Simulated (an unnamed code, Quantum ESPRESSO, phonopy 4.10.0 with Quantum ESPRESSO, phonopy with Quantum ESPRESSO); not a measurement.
## Pm (P6_3/mmc): zone-centre modes from displaced atoms

Is this structure of Pm (P6_3/mmc) stable at the zone centre?

Main program and level: Quantum ESPRESSO 7.5; DFT PBEsol, scalar-relativistic, plane waves, PseudoDojo norm-conserving, 4f in core pseudopotentials (first level).

**1. The starting structure**

Symmetry: P6_3/mmc, No. 194, hexagonal system. Conventional cell: a = 3.676 Å, b = 3.676 Å, c = 11.799 Å, α = 90.00°, β = 90.00°, γ = 120.00°. Pm has 12 Pm at 3.63 to 3.68 Å nearest. Nearest to Pm lie 12 Pm at 3.63 to 3.68 Å.

**2. A first look**

A cheap run with smearing and empty bands tells whether the crystal has a gap, which sets the smearing width and the k meshes later on.

This step: DFT PBEsol, scalar-relativistic, plane waves, norm-conserving pseudopotentials, 4f in core (unnamed code).

Contents of input.yaml:

```yaml
crystal:
  lattice:
    - [3.67618106, 0.0, 0.0]
    - [-1.83809053, 3.18366619, 0.0]
    - [0.0, 0.0, 11.79911146]
  atoms:
    - { symbol: Pm, position: [0.0, 0.0, 0.0] }
    - { symbol: Pm, position: [0.33333333, 0.66666667, 0.25] }
    - { symbol: Pm, position: [0.0, 0.0, 0.5] }
    - { symbol: Pm, position: [0.66666667, 0.33333333, 0.75] }
kpoints:
  mp_grid: { grid: [6, 6, 2] }
hamiltonian:
  xc: pbesol
  pseudopotentials:
    kind: nc
    paw: { Pm: "pseudopotentials/pbe/nc/lanthanide_3plus/Pm.nc.paw" }
scf:
  occupations: { method: gaussian, width: 0.1 }
output:
  forces: true
  stress: true
  eigenvalues: true
```

On the command line:

```
$ dft run input.yaml --threads 4 --pin off --max-ram 9216MiB --backend cpu --events-out ev --progress --plain --runs-dir out
```

Numbers of over 12 decimals in the logs are rounded to 6 here.

What it wrote:

```text
Warning: <dir> the record states the generating functional pbe (its physics header spells it `PBE`), which answers neither for hamiltonian.xc's functional nor for the pbesol family's — results may be inconsistent (PPs are generated against a specific XC)
Engine: dft, aarch64-unknown-linux-gnu
Pseudopotentials: kind: nc
Pseudopotential: Pm, nc, valence charge 11, recommended cutoff 707.496042 eV (normal), <dir>
Functional definition: PBEsol
  exchange = pbesol_x
  correlation = pbesol_c
Crystal: 4 atoms, lattice volume = 138.094 Å³
Basis set: ecut = 707.496042 eV, 5841 PW (Γ), exchange–correlation on 64×64×216 points (8 copies of the dense FFT grid, shifted against one another)
Bands: 27, of which v1, the nominal top of the filled ones, is band 22 counted from 1 (21 counted from 0)
Symmetry: 24 space group operations
Space group: P63/mmc (ITA 194), of the structure as read, at distance tolerance 5.2e-5 Å
k-points: 14 of 72
[...]
Σ components = -4241.344300   (vs F -4241.344300, Δ=0.00e0)
--- Forces (eV/Å), atoms counted from 1 ---
  atom   1  Pm     0.00000000     0.00000000     0.00000000
  atom   2  Pm     0.00000000    -0.00000000     0.00000000
  atom   3  Pm     0.00000000     0.00000000     0.00000000
  atom   4  Pm     0.00000000     0.00000000     0.00000000
  max |Σ_I F_I| component: 3.47e-18 eV/Å
--- Stress (GPa, compression-positive) ---
       -2.676397       0.000000       0.000000
       -0.000000      -2.676397       0.000000
        0.000000       0.000000      -1.983196
  P = ⅓ Tr σ = -2.4453 GPa (-24.453 kbar)
--- Band table (eV; the first three rows and the last of 14) ---
  k-point 0: bands = [... 18 lower, 7.7459, 8.4407, 11.1825, 11.2314, 11.7553, 11.7553, 11.8345, 11.8345, ... 1 higher]
  k-point 1: bands = [... 18 lower, 8.3760, 8.3760, 11.6385, 11.6385, 11.7085, 11.7085, 11.9025, 11.9025, ... 1 higher]
  k-point 2: bands = [... 18 lower, 8.2898, 9.0531, 10.6111, 10.8688, 10.9897, 11.1354, 11.4384, 11.7229, ... 1 higher]
  k-point 13: bands = [... 18 lower, 9.9524, 9.9524, 10.1573, 10.1573, 10.2549, 10.2549, 11.3171, 11.3171, ... 1 higher]
[key lines of the parts left out:]
SCF converged after 7 iterations
Free energy (F): -4241.344300 eV
Fermi energy:    10.451260 eV
```

The job ended after 1.2 s (4 threads of Arm Neoverse V2, shared host; peak memory 0.49 GiB).

Numbers from this step:

```yaml
pressure: -2.445 GPa
volume_per_atom: 34.52 Å³
gap_on_the_k_mesh: 0 eV
```

No gap opens on this mesh, so smearing is kept; the start stands at -2.4 GPa.

**3. The level's own cell, Quantum ESPRESSO PBEsol**

A level has its own equilibrium cell, which is sought here. Plane waves with 4f in core potentials: the basis doesn't move with the atoms and converges with the cutoff.

This step: DFT PBEsol, scalar-relativistic, plane waves, PseudoDojo norm-conserving, 4f in core pseudopotentials (Quantum ESPRESSO 7.5).

Contents of relax.py:

```python
import os
import numpy as np
from ase.io import read, write
from ase.calculators.espresso import Espresso, EspressoProfile
from ase.constraints import FixSymmetry
from ase.optimize import BFGS
from ase.filters import FrechetCellFilter

def calculator(label):
    return Espresso(profile=EspressoProfile(command='mpirun -n 4 pw.x -nk 4', pseudo_dir=os.path.abspath('pseudo')), directory=label,
                    pseudopotentials={'Pm': 'Pm.upf'}, kpts=(15, 15, 4),
                    input_data=dict(ecutwfc=54.0, ecutrho=216.0, occupations='smearing', smearing='fd', degauss=0.00735, conv_thr=1e-10,
                                    mixing_beta=0.7, electron_maxstep=200, tprnfor=True, tstress=True, disk_io='none', input_dft='pbesol'))

atoms = read('POSCAR')
atoms.set_constraint(FixSymmetry(atoms, symprec=1e-3))
atoms.calc = calculator('relax')
opt = BFGS(FrechetCellFilter(atoms), trajectory='relax.traj')
if not opt.run(fmax=0.002, steps=80):
    raise RuntimeError('relaxation not converged')
print('cell', atoms.cell.cellpar().round(4), 'volume per atom', round(atoms.get_volume() / len(atoms), 4))
```

Contents of POSCAR:

```
Pm
 1.0000000000000000
     3.6761810599999998    0.0000000000000000    0.0000000000000000
    -1.8380905299999999    3.1836661899999998    0.0000000000000000
     0.0000000000000000    0.0000000000000000   11.7991114600000007
 Pm 
   4
Direct
  0.0000000000000000  0.0000000000000000  0.0000000000000000
  0.3333333299999999  0.6666666699999999  0.2500000000000000
  0.0000000000000000  0.0000000000000000  0.5000000000000000
  0.6666666700000000  0.3333333300000000  0.7500000000000001
```

On the command line:

```
$ python relax.py
```

What it wrote:

```text
[clock times left out]
Step          Energy          fmax
BFGS:    0    -4241.593883        0.548026
BFGS:    1    -4241.605556        0.506361
BFGS:    2    -4241.670433        0.033082
BFGS:    3    -4241.670577        0.010774
BFGS:    4    -4241.670579        0.010862
BFGS:    5    -4241.670599        0.006462
BFGS:    6    -4241.670605        0.002390
BFGS:    7    -4241.670607        0.000295
cell [  3.5855   3.5855  11.5492  90.      90.     120.    ] volume per atom 32.1465
```

Step by step:

| step | energy less that of the first step (eV) | volume (Å³) |
| --- | --- | --- |
| 1 | 0.0000 | 138.09 |
| 2 | -0.0117 | 137.31 |
| 3 | -0.0766 | 128.22 |
| 4 | -0.0767 | 128.60 |
| 5 | -0.0767 | 128.59 |
| 6 | -0.0767 | 128.54 |
| 7 | -0.0767 | 128.56 |
| 8 | -0.0767 | 128.59 |

| conventional cell, symmetrised | before | after | change |
| --- | --- | --- | --- |
| a (Å) | 3.676 | 3.586 | -2.5 % |
| b (Å) | 3.676 | 3.586 | -2.5 % |
| c (Å) | 11.799 | 11.549 | -2.1 % |
| volume (Å³/atom) | 34.52 | 32.15 | -6.9 % |

The relaxed structure:

```
Pm
1.0
     3.58555    0.00000    0.00000
    -1.79277    3.10517    0.00000
     0.00000    0.00000   11.54919
Pm
4
Direct
  0.00000 0.00000 0.00000
  0.33333 0.66667 0.25000
  0.00000 0.00000 0.50000
  0.66667 0.33333 0.75000
```

Worked out from the results:

- volume per atom: 32.15 Å³

The cutoff is raised for this step, since the stress converges more slowly than the forces and a low one would shrink the cell.

**4. Displaced cells, Quantum ESPRESSO PBEsol (own cell)**

At the zone centre all cells move alike, so single atoms of the unit cell are moved, by 0.02 Å along the few directions that symmetry leaves unlike.

Contents of forces.py:

```python
import os
import numpy as np
from ase.io import read, write
from ase.calculators.espresso import Espresso, EspressoProfile
from glob import glob

def calculator(label):
    return Espresso(profile=EspressoProfile(command='mpirun -n 4 pw.x -nk 4', pseudo_dir=os.path.abspath('pseudo')), directory=label,
                    pseudopotentials={'Pm': 'Pm.upf'}, kpts=(15, 15, 4),
                    input_data=dict(ecutwfc=44.0, ecutrho=176.0, occupations='smearing', smearing='fd', degauss=0.00735, conv_thr=1e-10,
                                    mixing_beta=0.7, electron_maxstep=200, tprnfor=True, tstress=False, disk_io='none', input_dft='pbesol'))

forces = []
for name in sorted(glob('POSCAR-*')):
    atoms = read(name, format='vasp')
    atoms.calc = calculator(name.replace('POSCAR', 'disp'))
    forces.append(atoms.get_forces())
    print(name, 'energy', round(atoms.get_potential_energy(), 6), 'eV  largest force', round(float(abs(forces[-1]).max()), 5), 'eV/A', flush=True)
np.save('forces.npy', np.array(forces))
```

Contents of POSCAR:

```
Pm
 1.0000000000000000
     3.5855471143958693    0.0000000000000000    0.0000000000000000
    -1.7927735321979350    3.1051749019665684    0.0000000000000000
     0.0000000000000000    0.0000000000000000   11.5491929000000013
 Pm 
   4
Direct
  0.0000000000000000  0.0000000000000000  0.0000000000000000
  0.3333333333333333  0.6666666666666666  0.2500000000000000
  0.0000000000000000  0.0000000000000000  0.5000000000000000
  0.6666666666666666  0.3333333333333333  0.7500000000000000
```

Contents of displace.py:

```python
import phonopy
from ase.io import read
from phonopy.structure.atoms import PhonopyAtoms
from phonopy.interface.calculator import write_supercells_with_displacements

atoms = read('POSCAR')  # phonopy holds no masses for these elements
cell = PhonopyAtoms(symbols=atoms.get_chemical_symbols(), cell=atoms.cell[:], scaled_positions=atoms.get_scaled_positions(), masses=atoms.get_masses())
ph = phonopy.Phonopy(cell, supercell_matrix=[1, 1, 1], primitive_matrix='P')
ph.generate_displacements(distance=0.02)
write_supercells_with_displacements('vasp', ph.supercell, ph.supercells_with_displacements)
ph.save('phonopy_disp.yaml')
print(len(ph.supercells_with_displacements), 'displaced supercells of', len(ph.supercell), 'atoms')
```

On the command line:

```
$ python displace.py
$ python forces.py
```

What it wrote:

```text
POSCAR-001 energy -4241.667687 eV  largest force 0.06085 eV/A
POSCAR-002 energy -4241.667691 eV  largest force 0.06041 eV/A
```

The largest force component is 0.061 eV/Å.

**5. From forces to phonons, Quantum ESPRESSO PBEsol (own cell)**

Forces over shifts give the constants, symmetry fills in the rest, and the drift of the forces is removed so that the acoustic modes vanish at Γ.

Contents of phonons.py:

```python
import numpy as np
import phonopy

ph = phonopy.load('phonopy_disp.yaml', produce_fc=False, is_nac=False)
f = np.load('forces.npy')
ph.forces = f - f.mean(axis=1, keepdims=True)
ph.produce_force_constants()
ph.symmetrize_force_constants()
ph.run_qpoints([[0, 0, 0]])
print('THz', np.round(ph.qpoints.frequencies[0], 3))
ph.set_irreps([0, 0, 0], degeneracy_tolerance=0.05)
ph.show_irreps()
```

On the command line:

```
$ python phonons.py
```

What it wrote:

```text
THz [0.    0.    0.    1.156 1.156 1.218 1.218 1.549 1.549 2.511 2.528 2.952]

-------------------------------
  Irreducible representations
-------------------------------
q-point: [0. 0. 0.]
Point group: 6/mmm
Point group at q-point: 6/mmm

Original rotation matrices:

     1         2         3         4         5         6
 --------  --------  --------  --------  --------  --------
  1  0  0  -1  0  0   1 -1  0  -1  1  0   0 -1  0   0  1  0
  0  1  0   0 -1  0   1  0  0  -1  0  0   1 -1  0  -1  1  0
  0  0  1   0  0 -1   0  0  1   0  0 -1   0  0  1   0  0 -1

     7         8         9        10        11        12
 --------  --------  --------  --------  --------  --------
 -1  0  0   1  0  0  -1  1  0   1 -1  0   0  1  0   0 -1  0
  0 -1  0   0  1  0  -1  0  0   1  0  0  -1  1  0   1 -1  0
  0  0  1   0  0 -1   0  0  1   0  0 -1   0  0  1   0  0 -1

    13        14        15        16        17        18
 --------  --------  --------  --------  --------  --------
  0 -1  0   0  1  0  -1  0  0   1  0  0  -1  1  0   1 -1  0
 -1  0  0   1  0  0  -1  1  0   1 -1  0   0  1  0   0 -1  0
  0  0 -1   0  0  1   0  0 -1   0  0  1   0  0 -1   0  0  1

    19        20        21        22        23        24
 --------  --------  --------  --------  --------  --------
  0  1  0   0 -1  0   1  0  0  -1  0  0   1 -1  0  -1  1  0
  1  0  0  -1  0  0   1 -1  0  -1  1  0   0 -1  0   0  1  0
  0  0 -1   0  0  1   0  0 -1   0  0  1   0  0 -1   0  0  1

Transformation matrix:

 1.000  0.000  0.000
 0.000  1.000  0.000
 0.000  0.000  1.000

Rotation matrices after transformation matrix:

     E         i        C6        S3        C3        S6
 --------  --------  --------  --------  --------  --------
  1  0  0  -1  0  0   1 -1  0  -1  1  0   0 -1  0   0  1  0
  0  1  0   0 -1  0   1  0  0  -1  0  0   1 -1  0  -1  1  0
  0  0  1   0  0 -1   0  0  1   0  0 -1   0  0  1   0  0 -1

    C2        sgh       C3        S6        C6        S3
 --------  --------  --------  --------  --------  --------
 -1  0  0   1  0  0  -1  1  0   1 -1  0   0  1  0   0 -1  0
  0 -1  0   0  1  0  -1  0  0   1  0  0  -1  1  0   1 -1  0
  0  0  1   0  0 -1   0  0  1   0  0 -1   0  0  1   0  0 -1

   C2''       sgv       C2'       sgd      C2''       sgv
 --------  --------  --------  --------  --------  --------
  0 -1  0   0  1  0  -1  0  0   1  0  0  -1  1  0   1 -1  0
 -1  0  0   1  0  0  -1  1  0   1 -1  0   0  1  0   0 -1  0
  0  0 -1   0  0  1   0  0 -1   0  0  1   0  0 -1   0  0  1

    C2'       sgd      C2''       sgv       C2'       sgd
 --------  --------  --------  --------  --------  --------
  0  1  0   0 -1  0   1  0  0  -1  0  0   1 -1  0  -1  1  0
  1  0  0  -1  0  0   1 -1  0  -1  1  0   0 -1  0   0  1  0
  0  0 -1   0  0  1   0  0 -1   0  0  1   0  0 -1   0  0  1

Character table:

  1 (  -0.000): Not found. Try adjusting tolerance value in IRREPS.
    ( 3,   0.0) ( 3, 180.0) ( 2,   0.0) ( 2, 180.0) ( 0,   0.0) ( 0,   0.0)
    ( 1, 180.0) ( 1,   0.0) ( 0,   0.0) ( 0,   0.0) ( 2,   0.0) ( 2, 180.0)
    ( 1, 180.0) ( 1,   0.0) ( 1, 180.0) ( 1,   0.0) ( 1, 180.0) ( 1,   0.0)
    ( 1, 180.0) ( 1,   0.0) ( 1, 180.0) ( 1,   0.0) ( 1, 180.0) ( 1,   0.0)

  4 (   1.156): E2u
    ( 2,   0.0) ( 2, 180.0) ( 1, 180.0) ( 1,   0.0) ( 1, 180.0) ( 1,   0.0)
    ( 2,   0.0) ( 2, 180.0) ( 1, 180.0) ( 1,   0.0) ( 1, 180.0) ( 1,   0.0)
    ( 0,   0.0) ( 0,   0.0) ( 0,   0.0) ( 0,   0.0) ( 0,   0.0) ( 0,   0.0)
    ( 0,   0.0) ( 0,   0.0) ( 0,   0.0) ( 0,   0.0) ( 0,   0.0) ( 0,   0.0)

  6 (   1.218): E2g
    ( 2,   0.0) ( 2,   0.0) ( 1, 180.0) ( 1, 180.0) ( 1, 180.0) ( 1, 180.0)
    ( 2,   0.0) ( 2,   0.0) ( 1, 180.0) ( 1, 180.0) ( 1, 180.0) ( 1, 180.0)
    ( 0,   0.0) ( 0,   0.0) ( 0,   0.0) ( 0,   0.0) ( 0,   0.0) ( 0,   0.0)
    ( 0,   0.0) ( 0,   0.0) ( 0,   0.0) ( 0,   0.0) ( 0,   0.0) ( 0,   0.0)

  8 (   1.549): E1u
    ( 2,   0.0) ( 2, 180.0) ( 1,   0.0) ( 1, 180.0) ( 1, 180.0) ( 1,   0.0)
    ( 2, 180.0) ( 2,   0.0) ( 1, 180.0) ( 1,   0.0) ( 1,   0.0) ( 1, 180.0)
    ( 0,   0.0) ( 0,   0.0) ( 0,   0.0) ( 0,   0.0) ( 0,   0.0) ( 0,   0.0)
    ( 0,   0.0) ( 0,   0.0) ( 0,   0.0) ( 0,   0.0) ( 0,   0.0) ( 0,   0.0)

 10 (   2.511): Not found. Try adjusting tolerance value in IRREPS.
    ( 2,   0.0) ( 0,   0.0) ( 2, 180.0) ( 0,   0.0) ( 2,   0.0) ( 0,   0.0)
    ( 2, 180.0) ( 0,   0.0) ( 2,   0.0) ( 0,   0.0) ( 2, 180.0) ( 0,   0.0)
    ( 0,   0.0) ( 2, 180.0) ( 0,   0.0) ( 2,   0.0) ( 0,   0.0) ( 2, 180.0)
    ( 0,   0.0) ( 2,   0.0) ( 0,   0.0) ( 2, 180.0) ( 0,   0.0) ( 2,   0.0)

 12 (   2.952): A2u
    ( 1,   0.0) ( 1, 180.0) ( 1,   0.0) ( 1, 180.0) ( 1,   0.0) ( 1, 180.0)
    ( 1,   0.0) ( 1, 180.0) ( 1,   0.0) ( 1, 180.0) ( 1,   0.0) ( 1, 180.0)
    ( 1, 180.0) ( 1,   0.0) ( 1, 180.0) ( 1,   0.0) ( 1, 180.0) ( 1,   0.0)
    ( 1, 180.0) ( 1,   0.0) ( 1, 180.0) ( 1,   0.0) ( 1, 180.0) ( 1,   0.0)
```

Worked out from the results:

```
highest optical zone-centre mode (no LO-TO term) : 98.47 cm⁻¹
lowest optical zone-centre mode                  : 38.57 cm⁻¹
```

No LO-TO term; unit eigenvectors of the mass-weighted matrix. Modes at Γ:

| mode | frequency (cm⁻¹) |
| --- | --- |
| 1 | 0.0 |
| 2 | 0.0 |
| 3 | 0.0 |
| 4 | 38.6 |
| 5 | 38.6 |
| 6 | 40.6 |
| 7 | 40.6 |
| 8 | 51.7 |
| 9 | 51.7 |
| 10 | 83.8 |
| 11 | 84.3 |
| 12 | 98.5 |

Displacements in mode 4 (38.6 cm⁻¹), the largest set to 1:
```
Pm1 -0.27 -1.00  0.00
Pm2  0.00  0.00  0.00
Pm3  0.27  1.00  0.00
Pm4  0.00  0.00  0.00
```

Displacements in mode 8 (51.7 cm⁻¹), the largest set to 1:
```
Pm1  0.27  1.00  0.00
Pm2 -0.27 -1.00  0.00
Pm3  0.27  1.00  0.00
Pm4 -0.27 -1.00  0.00
```

The lowest optical mode at Γ lies at 39 cm⁻¹.

**6. What came out**

| Quantity | Value |
| --- | --- |
| space group after relaxation | P6_3/mmc |
| highest optical zone-centre mode (no LO-TO term) (first level) | 98.5 cm⁻¹ |

What this shows: With Quantum ESPRESSO PBEsol the optical modes of Pm at the zone centre run from 39 to 98 cm⁻¹, so it is stable at Γ. These are harmonic frequencies at zero temperature: anharmonic shifts and linewidths and thermal expansion are left out. Spin-orbit coupling is left out, which can matter for the heavy elements here. In a metal the frequencies hang on the k mesh and the smearing, most of all near Kohn anomalies. The 4f electrons are frozen in the core as for a trivalent ion, in files made for PBE, so their moments and any magnetic order are left out. The structure comes from a database and need not be the phase that is stable at ambient conditions.

[Host names and launcher messages were left out of these logs when they were recorded.]

[Logs are printed without paths, hosts, clocks, repeated set-up lines and the standing remarks that a program may print on its own settings, such as how far it seeks lower states.]

[Hosts, paths, dates, database ids (printed as entryN), source tags and the programs' standing remarks are cut or masked in the printed files.]
